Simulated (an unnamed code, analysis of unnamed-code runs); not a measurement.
# O_C-V_Si (−1) in a 64-atom cell of SiC (F-43m), part 3 of 3

How does the lattice of SiC (F-43m) respond to O_C-V_Si at charge −1, and which states lie at the filling edge? The model is a cell of 64 host atoms with 1 site emptied and 1 O put on a site of the host.

unnamed code; plane-wave PAW DFT, LDA; relaxation and single points of a defect supercell at fixed charge in a uniform background.

So far: The starting structure; Relaxation, LDA; Single point on the relaxed structure.

## (4) One more run at this charge

Level of this step: plane-wave PAW DFT, LDA; relaxation of a defect supercell at fixed charge, one choice changed (unnamed code).

The first relaxation is repeated from another random start, with a change in its input.

The input, qm1_M1.try0/input.yaml:

```yaml
crystal:
  lattice:
    - [8.65794547, 0.0, 0.0]
    - [0.0, 0.0, -8.65794547]
    - [0.0, 8.65794547, 0.0]
  atoms:
    - { symbol: Si, position: [0.0, 0.0, 0.0] }
    - { symbol: Si, position: [0.0, 0.25, 0.25] }
[... 5 atom lines left out ...]
    - { symbol: O, position: [0.375, 0.375, 0.375] }
[... 3 atom lines left out ...]
    - { symbol: Si, position: [0.25, 0.25, 0.5] }
[... 6 atom lines left out ...]
    - { symbol: Si, position: [0.25, 0.5, 0.25] }
[... 7 atom lines left out ...]
    - { symbol: Si, position: [0.25, 0.5, 0.75] }
    - { symbol: Si, position: [0.25, 0.75, 0.5] }
[... 2 atom lines left out ...]
    - { symbol: C, position: [0.375, 0.625, 0.625] }
[... 12 atom lines left out ...]
    - { symbol: Si, position: [0.75, 0.25, 0.5] }
[... 1 atom line left out ...]
    - { symbol: C, position: [0.625, 0.375, 0.625] }
[... 3 atom lines left out ...]
    - { symbol: Si, position: [0.5, 0.75, 0.25] }
    - { symbol: Si, position: [0.75, 0.5, 0.25] }
[... 1 atom line left out ...]
    - { symbol: C, position: [0.625, 0.625, 0.375] }
[... 3 atom lines left out ...]
    - { symbol: Si, position: [0.5, 0.75, 0.75] }
[... 5 atom lines left out ...]
    - { symbol: C, position: [0.875, 0.875, 0.875] }
  host:
    repeats: [2, 2, 2]
    atoms:
      - { symbol: Si, position: [0.0, 0.0, 0.0] }
      - { symbol: Si, position: [0.0, 0.5, 0.5] }
      # ... 6 more atoms of the perfect host
total_charge: -1
basis:
  ecutwfc: 420
  xc_grid: 2
hamiltonian:
  xc: lda
kpoints:
  mp_grid: { grid: [1, 1, 1] }
magnetization:
  spin_polarized: true
  initial_magnetization: 1
  spin_locking: { lock_magnetization: hard }
scf:
  occupations: { method: fermi_dirac, width: 0.01 }
  max_iter: 100
output:
  forces: true
  charged_corrections:
    epsilon: 7.01
    static_epsilon: 10.34
    defect_position: [0.5, 0.5, 0.5]
relax:
  f_tol: 0.01
  max_steps: 40
  random_displacement: { amplitude: 0.2, seed: 4405 }
```

Run with:

```bash
> dft run input.yaml --threads 4 --pin off --max-ram 8478MiB --backend cpu --events-out ev --progress --plain --runs-dir out
```

Numbers of over 12 decimals in the logs are rounded to 6 here.

Output:

```text
[...]
Crystal: 63 atoms, lattice volume = 649.000 Å³
Basis set: ecut = 420 eV, 12797 PW (Γ), exchange–correlation on 120×120×120 points (8 copies of the dense FFT grid, shifted against one another)
Bands: 191, of which v1, the nominal top of the filled ones, is band 128 counted from 1 (127 counted from 0)
Symmetry: 1 space group operations
k-points: 1
[...]
Starting moments: Σ|m| = 1 μB on 63 of 63 sites
[...]
SCF iter   1: F=—  HF=-27001.312779 eV  |F-HF|=—  |Δ(HF+E_count)|=         —  Δρ=9.25e-2 (↑9.11e-2 ↓9.25e-2)  dr2=3.33e2  dr2_m=1.55e-2  M=1.000 μB ∫|m|=1.002 μB  β_m=0.30  ethr=3.10e-3  ⟨swp⟩=6.0  Hψ=1754  notcnv=0  defer=60
[...]
SCF iter  15: F=-26920.352128 eV  HF=-26920.352128 eV  |F-HF|=9.22e-9  |Δ(HF+E_count)|=   7.96e-8  Δρ=1.97e-6 (↑1.97e-6 ↓1.24e-6)  dr2=2.51e-8  dr2_m=1.06e-8  M=1.000 μB ∫|m|=2.581 μB  ethr=1.25e-10  ⟨swp⟩=3.0  Hψ=700  notcnv=0
SCF 1 converged in 15 iterations: F = -26920.352128 eV  dr2 = 2.51e-8
[...]
relax step   1: F+E_penalty+E_count = -26920.35212753 eV  Δ(F+E_penalty+E_count) = +0.000e0 eV  max|allowed force component| = 1.080e1 eV/Å  Δτ_max = 0.0000 Å  (15 SCF iters, dr2 threshold 2.50e-6 eV, accepted)
[...]
relax step   2: F+E_penalty+E_count = -26944.15202281 eV  Δ(F+E_penalty+E_count) = -2.380e1 eV  max|allowed force component| = 6.054e0 eV/Å  Δτ_max = 0.1976 Å  (7 SCF iters, dr2 threshold 1.00e-4 eV, accepted)
[...]
relax step   5: F+E_penalty+E_count = -26955.01189785 eV  Δ(F+E_penalty+E_count) = -1.412e-3 eV  max|allowed force component| = 2.090e-2 eV/Å  Δτ_max = 0.0120 Å  (6 SCF iters, dr2 threshold 2.33e-7 eV, accepted)
[...]
relax step   6: F+E_penalty+E_count = -26955.01210977 eV  Δ(F+E_penalty+E_count) = -2.119e-4 eV  max|allowed force component| = 4.618e-3 eV/Å  Δτ_max = 0.0023 Å  (5 SCF iters, accepted)
NSCF: frozen V_eff on 1 k-points
[...]
SCF converged after 5 iterations
Magnetization: 1.0000 μB (128.0000 up, 127.0000 down)
Absolute magnetization: 2.8522 μB (∫|ρ↑−ρ↓|, with the PAW one-centre terms)
[...]
Per-site moments (μB) at R_I (Å): [(-0.00276096, 0.773706), (-0.00342248, 0.769843), (-0.00342183, 0.769854), [... 60 left out ...]
Free energy (F): -26955.012110 eV
[...]
Internal energy: -26955.012101 eV  (E = F + TS)
E sigma→0 (E₀):  -26955.012105 eV
Entropy (-TS):   -0.000009 eV (-0.000 meV/atom)
Fermi energy:    10.381385 (↑ 10.160948, ↓ 10.437152) eV
[...]
--- Forces (eV/Å), atoms counted from 1 ---
  atom   1  Si    -0.00099552    -0.00140824     0.00090011
  atom   2  Si    -0.00021938     0.00062926    -0.00139589
  [... 5 atoms left out ...]
  atom   8  O      0.00120995    -0.00010539     0.00051011
  [... 3 atoms left out ...]
  atom  12  Si    -0.00007094    -0.00024165     0.00025546
  [... 6 atoms left out ...]
  atom  19  Si    -0.00027806    -0.00100789     0.00090203
  [... 7 atoms left out ...]
  atom  27  Si     0.00104363     0.00244001    -0.00059410
  atom  28  Si     0.00077157     0.00094353    -0.00222273
  [... 2 atoms left out ...]
  atom  31  C      0.00387570     0.00010472    -0.00043890
  [... 12 atoms left out ...]
  atom  44  Si     0.00103244     0.00172613    -0.00193510
  [... 1 atom left out ...]
  atom  46  C     -0.00176282     0.00127788    -0.00345227
  [... 3 atoms left out ...]
  atom  50  Si    -0.00133446    -0.00105961     0.00165484
  [... 2 atoms left out ...]
  atom  53  C     -0.00266570    -0.00203422     0.00213992
[...]
max |Σ_I F_I| component: 1.59e-5 eV/Å
--- Charged-cell corrections in eV (Makov–Payne, q = -1.000 e, ε = 10.340) ---
[...]
E_corr1          = +0.228187  (monopole, q²α_M/2εL)
[...]
--- Band table (eV) ---
[...]
--- Relaxed structure (6 steps of the walk, 6 accepted, 0 SCFs on fresh bases) ---
  F+E_penalty+E_count = -26955.01210977 eV   max|allowed force component| = 4.618e-3 eV/Å
  atoms:
    - { symbol: Si, position: [6.287247644193733e-5, 0.001773, -0.000178] }
    - { symbol: Si, position: [-0.001037, 0.250608, 0.248643] }
[...]
- { symbol: O, position: [0.353966, 0.355693, 0.353719] }
[...]
- { symbol: Si, position: [0.245162, 0.246868, 0.500206] }
[...]
- { symbol: Si, position: [0.245150, 0.502176, 0.244920] }
[...]
- { symbol: Si, position: [0.252643, 0.502329, 0.747404] }
    - { symbol: Si, position: [0.252631, 0.749373, 0.500360] }
[...]
- { symbol: C, position: [0.366696, 0.637370, 0.635384] }
    [... 12 atoms left out ...]
    - { symbol: Si, position: [0.747674, 0.254336, 0.500356] }
    [... 1 atom left out ...]
    - { symbol: C, position: [0.635692, 0.368413, 0.635389] }
    [... 3 atoms left out ...]
    - { symbol: Si, position: [0.500678, 0.749380, 0.252443] }
    [... 2 atoms left out ...]
    - { symbol: C, position: [0.635714, 0.637411, 0.366593] }
    [... 10 atoms left out ...]
```

The job ended after 39 s (4 threads of Arm Neoverse V2, shared host; peak memory 0.93 GiB).

The change under test: another random start. Keys that steer the run, such as step limits, occupations and the start, can differ too, as the input shows.

Relaxation path:

```csv
step,energy less that of the first step (eV),largest force component (eV/Å)
1,0.0000,10.8019
2,-23.7999,6.0543
3,-34.6164,0.2904
4,-34.6584,0.0611
5,-34.6598,0.0209
6,-34.6600,0.0046
```

The atoms that moved most (Å, from the sites as typed, ahead of the random displacement, the mean shift of all atoms taken out):

```csv
atom,dx,dy,dz,length
O8,-0.179,-0.179,0.178,0.309
C46,0.096,0.096,0.068,0.152
C53,0.096,-0.067,-0.096,0.152
C31,-0.068,0.096,-0.096,0.152
Si34,0.008,-0.038,0.038,0.055
Si19,-0.038,-0.038,-0.008,0.055
Si12,-0.038,0.007,0.038,0.055
C23,0.007,0.025,0.025,0.036
```

With the change (another random start) the relaxation ends 0.000 eV above the first, level with it.

From the caveats of place-levels on the LDA run of this state at a 2×2×2 shifted mesh, each cut to its opening words:

- charge −1 (1 μB): it parts from the run at its places by a charge that spreads by about 1.6 Å along one vector (1.5 Å or more is wide), by its potential at epsilon 7.01, taken [...]
- charge −1 (1 μB): a band-filling correction moves a carrier to the host's band edge, which changes its energy by -0.167 eV
- charge −1 (1 μB): the host's ions (past the first shell or, of a walk that freed a part, those that it held) aren't shown at rest: they stand up to 0.056 Å off their sites, 0.50 [...]
- charge −1 (1 μB): the far atoms show a dipole or second moment of the defect's charge, for which the correction takes or leaves out 0.1 eV: further moments aren't read, and the [...]
- charge −1 (1 μB): it set out from the moments of a save, which an earlier run chose

The relaxation ends 550 meV an atom lower than the displaced start, with a largest force component of 0.0046 eV/Å.

## (5) What came out

| Quantity | Value |
| --- | --- |
| charge | −1 |
| total moment | 1.00 μB, locked in the input |
| energy gained in the first finished relaxation of this state as set up | 2.63 eV, from the randomly displaced start |
| largest displacement from the ideal sites | 0.31 Å |
| atoms nearest to the centre | C 2.02, C 2.02, C 2.03, O 2.19, Si 3.03, Si 3.03, Si 3.03, Si 3.03, Si 3.03, Si 3.04, Si 3.04, Si 3.05, Si 3.05 Å |
| states at the filling edge | filled in part |

What this shows: At charge −1 the cell relaxes by 2.63 eV from its start (a figure that depends in part on that start) in its first finished relaxation; after the last one (LDA) atoms stand up to 0.31 Å from the ideal sites. place-levels (LDA) holds charge −1 at 1 μB, and puts (0/−1) at 1.30 eV (with band filling) above the valence top, with a gap of 1.30 eV. The energy fell by 2.633 eV from the randomly displaced start; against the sites as typed, O8 ends farthest off, by 0.31 Å, once the mean shift is taken out. Against a neutral run at the same places, place-levels reads the difference in charge as wide (1.62 Å where it is widest against the cell, wide from 1.50 Å); the carrier so read can be that of either run. Under LDA at a 2×2×2 shifted mesh, some levels at the filling edge are filled in part, under a smearing of 0.01 eV. Under LDA at a 2×2×2 shifted mesh, the place-levels run that reads this state adds a band-filling term of -0.17 eV, which it does where it finds carriers beyond a band edge of the host. Under LDA the spin or a carrier reads as spread out; as far as it is, those hyperfine couplings shrink as the cell grows and aren't those of a centre alone. With the change (another random start) the relaxation ends 0.000 eV above the first, level with it. Limits: the images are only 8.7 Å apart; LDA makes the gap too small and tends to spread out bound carriers; force components of up to 0.68 eV/Å remain in a run at the final settings.

[Logs are printed without paths, hosts, clocks, repeated set-up lines and the standing remarks that a program may print on its own settings, such as how far it seeks lower states.]

[Hosts, paths, dates, database ids (printed as entryN), source tags and the programs' standing remarks are cut or masked in the printed files.]

[A defect's name tells the site on which it was built; relaxed atoms can leave that site.]

[For some hosts the program warned that the k-mesh of the response run may be too coarse for force constants and the static dielectric constant; such warnings are not shown here.]
